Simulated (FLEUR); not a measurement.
# MnCO3 (Rhodochrosite): parallel and opposed starts, part 2 of 2

Wanted: the moments of MnCO3 (Rhodochrosite) and the energy of each order that was tried.

FLEUR MaX-R8.1; PBE with U = 4 eV on Mn d; all-electron FLAPW, Dirac cores, scalar-relativistic bands.

So far. Step 2 (Order 1, typed as ferro ++): After 16 cycles the largest moment stands at 4.78 μB.

### 3. Order 2, typed as antiferro +-

Reversing part of the moments tests the sign of the couplings between them.

inp.xml

```
<?xml version="1.0" encoding="UTF-8" standalone="no"?>
<fleurInput fleurInputVersion="0.39">
   <comment>
      MnCO3
   </comment>
   <calculationSetup>
      <cutoffs Kmax="4.4" Gmax="13.2" GmaxXC="13.2" numbands="0"/>
      <scfLoop itmax="120" minDistance="0.0001" maxIterBroyd="15" imix="Anderson" alpha="0.05" precondParam="0.0" spinf="2.0" sdNocoIR="T"/>
      <coreElectrons ctail="T" frcor="F" kcrel="0" coretail_lmax="0"/>
      <xcFunctional name="pbe" relativisticCorrections="F"/>
      <magnetism jspins="2"/>
      <soc l_soc="F" theta="0.0" phi="0.0" spav="F"/>
      <expertModes spex="0" secvar="F"/>
      <geometryOptimization l_f="F" forcealpha="1.0" forcemix="BFGS" epsdisp="0.00001" epsforce="0.00001"/>
      <ldaU l_linMix="F" mixParam="0.05" spinf="1.0"/>
   </calculationSetup>
   <cell>
      <bzIntegration valenceElectrons="74.0" mode="hist" fermiSmearingEnergy="0.00183747">
         <kPointListSelection listName="default-1"/>
         <xi:include xmlns:xi="http://www.w3.org/2001/XInclude" href="kpts.xml"> </xi:include>
      </bzIntegration>
      <xi:include xmlns:xi="http://www.w3.org/2001/XInclude" href="sym.xml"> </xi:include>
      <bulkLattice scale="1.0">
         <bravaisMatrix>
            <row-1>    4.5098313963201049     2.6037523706661934     9.8530320136644001</row-1>
            <row-2>   -4.5098313963201049     2.6037523706661934     9.8530320136644001</row-2>
            <row-3>    0.0000000000000000    -5.2075047413323867     9.8530320136644001</row-3>
         </bravaisMatrix>
      </bulkLattice>
   </cell>
   <atomSpecies>
      <species name="Manganese 4.501" element="Mn" atomicNumber="25">
         <mtSphere radius="2.8" gridPoints="925" logIncrement="0.013"/>
         <atomicCutoffs lmax="10" lnonsphr="8"/>
         <electronConfig flipSpins="F">
            <coreConfig>(1s1/2) (2s1/2) (2p1/2) (2p3/2)</coreConfig>
            <valenceConfig>(3s1/2) (3p1/2) (3p3/2) (4s1/2) (3d3/2) (3d5/2)</valenceConfig>
            <stateOccupation state="(3d3/2)" spinUp="1.7505" spinDown="0.2495"/>
            <stateOccupation state="(3d5/2)" spinUp="3.0" spinDown="0.0"/>
         </electronConfig>
         <energyParameters s="4" p="4" d="3" f="4"/>
         <ldaU l="2" U="4.0" J="0.0" l_amf="F"/>
         <lo type="SCLO" l="0" n="3" eDeriv="0"/>
         <lo type="SCLO" l="1" n="3" eDeriv="0"/>
      </species>
      <species name="Manganese -4.501" element="Mn" atomicNumber="25">
         <mtSphere radius="2.8" gridPoints="925" logIncrement="0.013"/>
         <atomicCutoffs lmax="10" lnonsphr="8"/>
         <electronConfig flipSpins="F">
            <coreConfig>(1s1/2) (2s1/2) (2p1/2) (2p3/2)</coreConfig>
            <valenceConfig>(3s1/2) (3p1/2) (3p3/2) (4s1/2) (3d3/2) (3d5/2)</valenceConfig>
            <stateOccupation state="(3d3/2)" spinUp="0.2495" spinDown="1.7505"/>
            <stateOccupation state="(3d5/2)" spinUp="0.0" spinDown="3.0"/>
         </electronConfig>
         <energyParameters s="4" p="4" d="3" f="4"/>
         <ldaU l="2" U="4.0" J="0.0" l_amf="F"/>
         <lo type="SCLO" l="0" n="3" eDeriv="0"/>
         <lo type="SCLO" l="1" n="3" eDeriv="0"/>
      </species>
      <species name="Carbon (C)" element="C" atomicNumber="6">
         <mtSphere radius="1.19" gridPoints="395" logIncrement="0.025"/>
         <atomicCutoffs lmax="6" lnonsphr="4"/>
         <electronConfig flipSpins="F">
            <coreConfig>(1s1/2)</coreConfig>
            <valenceConfig>(2s1/2) (2p1/2) (2p3/2)</valenceConfig>
            <stateOccupation state="(2p1/2)" spinUp="0.333333" spinDown="0.333333"/>
            <stateOccupation state="(2p3/2)" spinUp="0.666667" spinDown="0.666667"/>
         </electronConfig>
         <energyParameters s="2" p="2" d="3" f="4"/>
      </species>
      <species name="Oxygen (O)" element="O" atomicNumber="8">
         <mtSphere radius="1.19" gridPoints="395" logIncrement="0.026"/>
         <atomicCutoffs lmax="6" lnonsphr="4"/>
         <electronConfig flipSpins="F">
            <coreConfig>(1s1/2)</coreConfig>
            <valenceConfig>(2s1/2) (2p1/2) (2p3/2)</valenceConfig>
            <stateOccupation state="(2p1/2)" spinUp="0.666667" spinDown="0.666667"/>
            <stateOccupation state="(2p3/2)" spinUp="1.333333" spinDown="1.333333"/>
         </electronConfig>
         <energyParameters s="2" p="2" d="3" f="4"/>
      </species>
   </atomSpecies>
   <atomGroups>
      <atomGroup species="Manganese 4.501">
         <relPos label="                   1">.0000000000 .0000000000 .0000000000</relPos>
         <force calculate="T" relaxXYZ="TTT"/>
      </atomGroup>
      <atomGroup species="Manganese -4.501">
         <relPos label="                   2">1.000/2.000 1.000/2.000 1.000/2.000</relPos>
         <force calculate="T" relaxXYZ="TTT"/>
      </atomGroup>
      <atomGroup species="Carbon (C)">
         <relPos label="                   3">1.000/4.000 1.000/4.000 1.000/4.000</relPos>
         <relPos label="                   4">-1.000/4.000 -1.000/4.000 -1.000/4.000</relPos>
         <force calculate="T" relaxXYZ="TTT"/>
      </atomGroup>
      <atomGroup species="Oxygen (O)">
         <relPos label="                   5">-.4805000000 -.0195000000 1.000/4.000</relPos>
         <relPos label="                   6">1.000/4.000 -.4805000000 -.0195000000</relPos>
         <relPos label="                   7">-.0195000000 1.000/4.000 -.4805000000</relPos>
         <relPos label="                   8">.4805000000 .0195000000 -1.000/4.000</relPos>
         <relPos label="                   9">-1.000/4.000 .4805000000 .0195000000</relPos>
         <relPos label="                  10">.0195000000 -1.000/4.000 .4805000000</relPos>
         <force calculate="T" relaxXYZ="TTT"/>
      </atomGroup>
   </atomGroups>
   <output dos="F" band="F" slice="F">
      <bandDOS minEnergy="-.5*Htr" maxEnergy="0.5*Htr" sigma="0.015" storeEVData="T"/>
      <plotting iplot="0" polar="F">
         <plot TwoD="T" vec1="  1.0  0.0  0.0" vec2="  0.0  1.0  0.0" vec3="  0.0  0.0  1.0" zero="  0.0  0.0  0.0" file="plot"/>
      </plotting>
      <moessbauerParams electricFieldGradient="F" isomerShift="F" coreHyperfine="F" valenceHyperfine="F"/>
   </output>
</fleurInput>
```

crystal.txt

```
MnCO3
&input film=F cartesian=F /
2.38649999998  1.37784641741  5.21400000000
-2.38649999998  1.37784641741  5.21400000000
0.00000000000  -2.75569283482  5.21400000000
1.8897261246
1.0 1.0 1.0

10
25 0.00000000000  0.00000000000  0.00000000000 : 4.501
25 0.50000000000  0.50000000000  0.50000000000 : -4.501
6 0.25000000000  0.25000000000  0.25000000000
6 0.75000000000  0.75000000000  0.75000000000
8 0.51950000000  0.98050000000  0.25000000000
8 0.25000000000  0.51950000000  0.98050000000
8 0.98050000000  0.25000000000  0.51950000000
8 0.48050000000  0.01950000000  0.75000000000
8 0.75000000000  0.48050000000  0.01950000000
8 0.01950000000  0.75000000000  0.48050000000

&kpt div1=6 div2=6 div3=6 gamma=T /
```

Command:

```console
> OMP_NUM_THREADS=1 inpgen -f crystal.txt > inpgen.log  # inp.xml is then edited as shown
> OMP_NUM_THREADS=1 mpirun -n 4 fleur_MPI > fleur.log
```

What it wrote:

```text
[banner, memory and clock lines left out]
Welcome to FLEUR        (www.flapw.de)
      MaX-Release 8.1          (www.max-centre.eu)

 ========== k-point set info ==========
 Selected k-point list: default-1
 k-point list type: mesh
 6 x 6 x 6
 Number of k points: 40

 ------------Calculation Setup---------------------------
 Number of PE/node        :            4
 Number of OMP-threads    :            1
 k-points in parallel     :            4
 pe's per k-point         :            1
 No of k-point loops      :           10
 Eigenvalue solver        :       lapack
 Number of basis functions:         1079
 Approximate size of matrices (H+S) per k-point:         0.017 GB
 no density matrix found ... skipping LDA+U
Nuclear radius smaller than smallest radial mesh point for atom type 3 -- skipping its core isomer shift
 Reset of history
 Iteration:     1   Distance:      23.16977742 me/bohr^3
Nuclear radius smaller than smallest radial mesh point for atom type 3 -- skipping its core isomer shift
 Iteration:     2   Distance:      21.38698060 me/bohr^3
Nuclear radius smaller than smallest radial mesh point for atom type 3 -- skipping its core isomer shift
 Iteration:     3   Distance:      19.58987181 me/bohr^3
Nuclear radius smaller than smallest radial mesh point for atom type 3 -- skipping its core isomer shift
 Iteration:     4   Distance:      10.86371288 me/bohr^3
Nuclear radius smaller than smallest radial mesh point for atom type 3 -- skipping its core isomer shift
 Iteration:     5   Distance:       5.80138001 me/bohr^3
Nuclear radius smaller than smallest radial mesh point for atom type 3 -- skipping its core isomer shift
 Iteration:     6   Distance:       2.09675518 me/bohr^3
Nuclear radius smaller than smallest radial mesh point for atom type 3 -- skipping its core isomer shift
 Iteration:     7   Distance:       0.63651276 me/bohr^3
Nuclear radius smaller than smallest radial mesh point for atom type 3 -- skipping its core isomer shift
 Iteration:     8   Distance:       0.36792513 me/bohr^3
Nuclear radius smaller than smallest radial mesh point for atom type 3 -- skipping its core isomer shift
 Iteration:     9   Distance:       0.07543396 me/bohr^3
Nuclear radius smaller than smallest radial mesh point for atom type 3 -- skipping its core isomer shift
 Iteration:    10   Distance:       0.03439268 me/bohr^3
Nuclear radius smaller than smallest radial mesh point for atom type 3 -- skipping its core isomer shift
 Iteration:    11   Distance:       0.01331589 me/bohr^3
Nuclear radius smaller than smallest radial mesh point for atom type 3 -- skipping its core isomer shift
 Iteration:    12   Distance:       0.00777419 me/bohr^3
Nuclear radius smaller than smallest radial mesh point for atom type 3 -- skipping its core isomer shift
 Iteration:    13   Distance:       0.00218700 me/bohr^3
Nuclear radius smaller than smallest radial mesh point for atom type 3 -- skipping its core isomer shift
 Iteration:    14   Distance:       0.00045173 me/bohr^3
Nuclear radius smaller than smallest radial mesh point for atom type 3 -- skipping its core isomer shift
 Iteration:    15   Distance:       0.00056274 me/bohr^3
Nuclear radius smaller than smallest radial mesh point for atom type 3 -- skipping its core isomer shift
 Iteration:    16   Distance:       0.00005935 me/bohr^3

 ********************************************************************
 Run finished successfully
 Stop message:
   all done
 ********************************************************************

--- out.xml (last complete iteration) ---
<iteration numberForCurrentRun="   16" overallNumber="   16">
         [... left out ...]
         <bandgap value="4.1999723081" units="eV"/>
         <sumValenceSingleParticleEnergies value="3.3431651210" units="Htr"/>
         <FermiEnergy value="0.6905464163" units="Htr"/>
         <valenceDensity>
            <mtCharges spin="1">
               <mtCharge atomType="1" total="9.6595660" s="1.1972899" p="3.2796942" d="5.0389958" f="0.0856055"/>
               <mtCharge atomType="2" total="4.8954334" s="1.1656635" p="3.2517490" d="0.3313287" f="0.0868501"/>
               <mtCharge atomType="3" total="0.7796342" s="0.2458441" p="0.5009264" d="0.0282758" f="0.0034797"/>
               <mtCharge atomType="4" total="1.8468455" s="0.5675364" p="1.2736467" d="0.0048971" f="0.0006361"/>
            </mtCharges>
            <mtCharges spin="2">
               <mtCharge atomType="1" total="4.8954334" s="1.1656635" p="3.2517490" d="0.3313287" f="0.0868501"/>
               <mtCharge atomType="2" total="9.6595660" s="1.1972899" p="3.2796942" d="5.0389958" f="0.0856055"/>
               <mtCharge atomType="3" total="0.7796342" s="0.2458441" p="0.5009264" d="0.0282758" f="0.0034797"/>
               <mtCharge atomType="4" total="1.8468455" s="0.5675364" p="1.2736467" d="0.0048971" f="0.0006361"/>
            </mtCharges>
            <spinDependentCharge spin="1" total="37.0000000" interstitial="9.8046590" mtSpheres="27.1953410"/>
            <spinDependentCharge spin="2" total="37.0000000" interstitial="9.8046590" mtSpheres="27.1953410"/>
            <totalCharge value="74.0000000000"/>
         </valenceDensity>
         [... left out ...]
         <magneticMomentsInMTSpheres units="muBohr">
            <globalMagMoment atomType="1" vec="0.00000   0.00000   4.76413"/>
            <localMagMoment atomType="1" vec="0.00000   0.00000   4.76413"/>
            <globalMagMoment atomType="2" vec="0.00000   0.00000  -4.76413"/>
            <localMagMoment atomType="2" vec="0.00000   0.00000  -4.76413"/>
            <globalMagMoment atomType="3" vec="0.00000   0.00000   0.00000"/>
            <localMagMoment atomType="3" vec="0.00000   0.00000   0.00000"/>
            <globalMagMoment atomType="4" vec="0.00000   0.00000   0.00000"/>
            <localMagMoment atomType="4" vec="0.00000   0.00000   0.00000"/>
         </magneticMomentsInMTSpheres>
         [... left out ...]
         <totalEnergy value="    -2844.7666722174" units="Htr">
            <sumOfEigenvalues value="    -1560.4930037231">
               <coreElectrons value="-1563.8361688441"/>
               <valenceElectrons value="3.3431651210"/>
            </sumOfEigenvalues>
            <densityCoulombPotentialIntegral value="-4215.5295334445"/>
            <densityEffectivePotentialIntegral value="-4431.3625381817"/>
            <chargeDenXCDenIntegral value="-166.8857896676"/>
            <FockExchangeEnergyValence value="0.0000000000"/>
            <FockExchangeEnergyCore value="0.0000000000"/>
         [... left out ...]
            <dftUCorrection value="-0.7527628741"/>
            <tkbTimesEntropy value="0.0000000000"/>
            <freeEnergy value="-2844.7666722174"/>
            <extrapolationTo0K value="-2844.7666722174"/>
         </totalEnergy>
         [... left out ...]
         <ldaUDensityMatrixConvergence>
            <distance spin="1" distance="0.000001"/>
            <distance spin="2" distance="0.000001"/>
         </ldaUDensityMatrixConvergence>
         <densityConvergence units="me/bohr^3">
            <chargeDensity spin="1" distance="0.0000371194"/>
            <chargeDensity spin="2" distance="0.0000371194"/>
            <overallChargeDensity distance="0.0000593457"/>
            <spinDensity distance="0.0000446035"/>
         </densityConvergence>
      </iteration>
```

Wall time 1.9 min (4 MPI ranks of Intel Xeon 6975P-C (Granite Rapids), shared host); peak memory 0.66 GiB.

Spin moment in the muffin-tin sphere by atom:

```tsv
atom	spin moment in the muffin-tin sphere (μB)
Mn1	4.76
Mn2	-4.76
C3	0.00
C4	0.00
O5	0.00
O6	0.00
O7	0.00
O8	0.00
O9	0.00
O10	0.00
```

Read from the output:

```
free energy                                                       : -77410.0447 eV
program's band gap on this mesh (in a metal only a level spacing) : 4.200 eV
magnetization                                                     : 0 μB
final state                                                       : antiferromagnetic
```

It lies 11.2 meV a seeded atom under the first start, and its largest moment is 4.76 μB against 4.78 μB.

### 4. Order 3, typed as no spin polarisation

A spinless run shows what the cell costs with no moments; under a U that can hold a penalty on part-filled orbitals beside the lost exchange.

inp.xml: that of step 3 with these lines changed.

```diff
@@ -10,3 +10,3 @@
       <xcFunctional name="pbe" relativisticCorrections="F"/>
-      <magnetism jspins="2"/>
+      <magnetism jspins="1"/>
       <soc l_soc="F" theta="0.0" phi="0.0" spav="F"/>
@@ -31,3 +31,3 @@
    <atomSpecies>
-      <species name="Manganese 4.501" element="Mn" atomicNumber="25">
+      <species name="Manganese (Mn)" element="Mn" atomicNumber="25">
          <mtSphere radius="2.8" gridPoints="925" logIncrement="0.013"/>
@@ -37,18 +37,4 @@
             <valenceConfig>(3s1/2) (3p1/2) (3p3/2) (4s1/2) (3d3/2) (3d5/2)</valenceConfig>
-            <stateOccupation state="(3d3/2)" spinUp="1.7505" spinDown="0.2495"/>
-            <stateOccupation state="(3d5/2)" spinUp="3.0" spinDown="0.0"/>
-         </electronConfig>
-         <energyParameters s="4" p="4" d="3" f="4"/>
-         <ldaU l="2" U="4.0" J="0.0" l_amf="F"/>
-         <lo type="SCLO" l="0" n="3" eDeriv="0"/>
-         <lo type="SCLO" l="1" n="3" eDeriv="0"/>
-      </species>
-      <species name="Manganese -4.501" element="Mn" atomicNumber="25">
-         <mtSphere radius="2.8" gridPoints="925" logIncrement="0.013"/>
-         <atomicCutoffs lmax="10" lnonsphr="8"/>
-         <electronConfig flipSpins="F">
-            <coreConfig>(1s1/2) (2s1/2) (2p1/2) (2p3/2)</coreConfig>
-            <valenceConfig>(3s1/2) (3p1/2) (3p3/2) (4s1/2) (3d3/2) (3d5/2)</valenceConfig>
-            <stateOccupation state="(3d3/2)" spinUp="0.2495" spinDown="1.7505"/>
-            <stateOccupation state="(3d5/2)" spinUp="0.0" spinDown="3.0"/>
+            <stateOccupation state="(3d3/2)" spinUp="1.000000" spinDown="1.000000"/>
+            <stateOccupation state="(3d5/2)" spinUp="1.500000" spinDown="1.500000"/>
          </electronConfig>
@@ -83,7 +69,4 @@
    <atomGroups>
-      <atomGroup species="Manganese 4.501">
+      <atomGroup species="Manganese (Mn)">
          <relPos label="                   1">.0000000000 .0000000000 .0000000000</relPos>
-         <force calculate="T" relaxXYZ="TTT"/>
-      </atomGroup>
-      <atomGroup species="Manganese -4.501">
          <relPos label="                   2">1.000/2.000 1.000/2.000 1.000/2.000</relPos>
```

crystal.txt: that of step 3 with these lines changed.

```diff
@@ -9,4 +9,4 @@
 10
-25 0.00000000000  0.00000000000  0.00000000000 : 4.501
-25 0.50000000000  0.50000000000  0.50000000000 : -4.501
+25 0.00000000000  0.00000000000  0.00000000000
+25 0.50000000000  0.50000000000  0.50000000000
 6 0.25000000000  0.25000000000  0.25000000000
```

What it wrote:

```text
[banner, memory and clock lines left out]
Welcome to FLEUR        (www.flapw.de)
      MaX-Release 8.1          (www.max-centre.eu)

 ========== k-point set info ==========
 Selected k-point list: default-1
 k-point list type: mesh
 6 x 6 x 6
 Number of k points: 32

 [... set-up left out ...]
 no density matrix found ... skipping LDA+U
Nuclear radius smaller than smallest radial mesh point for atom type 2 -- skipping its core isomer shift
 Reset of history
 Iteration:     1   Distance:      33.82352159 me/bohr^3
[...]
<sumOfEigenvalues value="    -1561.2212820855">
               <coreElectrons value="-1564.6464216963"/>
               <valenceElectrons value="3.4251396108"/>
            </sumOfEigenvalues>
         [... left out ...]
            <freeEnergy value="-2844.4209982299"/>
            <extrapolationTo0K value="-2844.4190867984"/>
         </totalEnergy>
         [... left out ...]
         <ldaUDensityMatrixConvergence>
            <distance spin="1" distance="0.000005"/>
         </ldaUDensityMatrixConvergence>
         <densityConvergence units="me/bohr^3">
            <chargeDensity spin="1" distance="0.0000537759"/>
         </densityConvergence>
      </iteration>
```

Run time: 86 s. Hardware: 4 MPI ranks; peak memory 0.45 GiB.

Read from the output:

* free energy: -77400.6384 eV
* program's band gap on this mesh (in a metal only a level spacing): 0.01180 eV
* final state: non-magnetic (no spin polarisation)

It lies 4692 meV a seeded atom over the first start.

### 5. Ranking

Free energies are divided by the number of seeded atoms.

Orders:

```tsv
start	final state	typed order kept	energy over the lowest (meV a seeded atom)	largest sphere moment (μB)	net moment (μB a primitive cell)	mesh matched	CPU time (s)
ferro ++	ferromagnetic	yes	11.2	4.78	10	yes	361.9
antiferro +-	antiferromagnetic	yes	0	4.764	0	yes	465.8
no spin polarisation	non-magnetic	-	4703	0	0	yes	341.3
```

### 6. Results

```json
{
 "lowest state found": "antiferromagnetic (typed antiferro +-)",
 "largest site spin moment": "4.76 μB",
 "next finished state": "ferromagnetic, 11.2 meV a seeded atom higher",
 "spinless run over the lowest (under a U no clean measure of the moments)": "4703 meV a seeded atom"
}
```

In words: The lowest state found is antiferromagnetic, reached from the start antiferro +-, with moments up to 4.76 μB. The next finished state costs 11 meV a seeded atom. Under a U a spinless run can be left with part-filled orbitals, which the U penalises, or fall into a low-spin state, so its energy is no clean measure of what the moments gain. This is the lowest of 3 finished starts, no proof of the ground state.

[Logs and program files are shortened in this print: banners, set-up blocks, solver, clock and traceback lines can be left out without a mark of their own.]

[Logs are printed without paths, hosts, clocks, repeated set-up lines and the standing remarks that a program may print on its own settings, such as how far it seeks lower states.]

[Hosts, paths, dates, database ids (printed as entryN), source tags and the programs' standing remarks are cut or masked in the printed files.]

[Where a cell is said to come from a database of computed structures, the database is the Materials Project.]
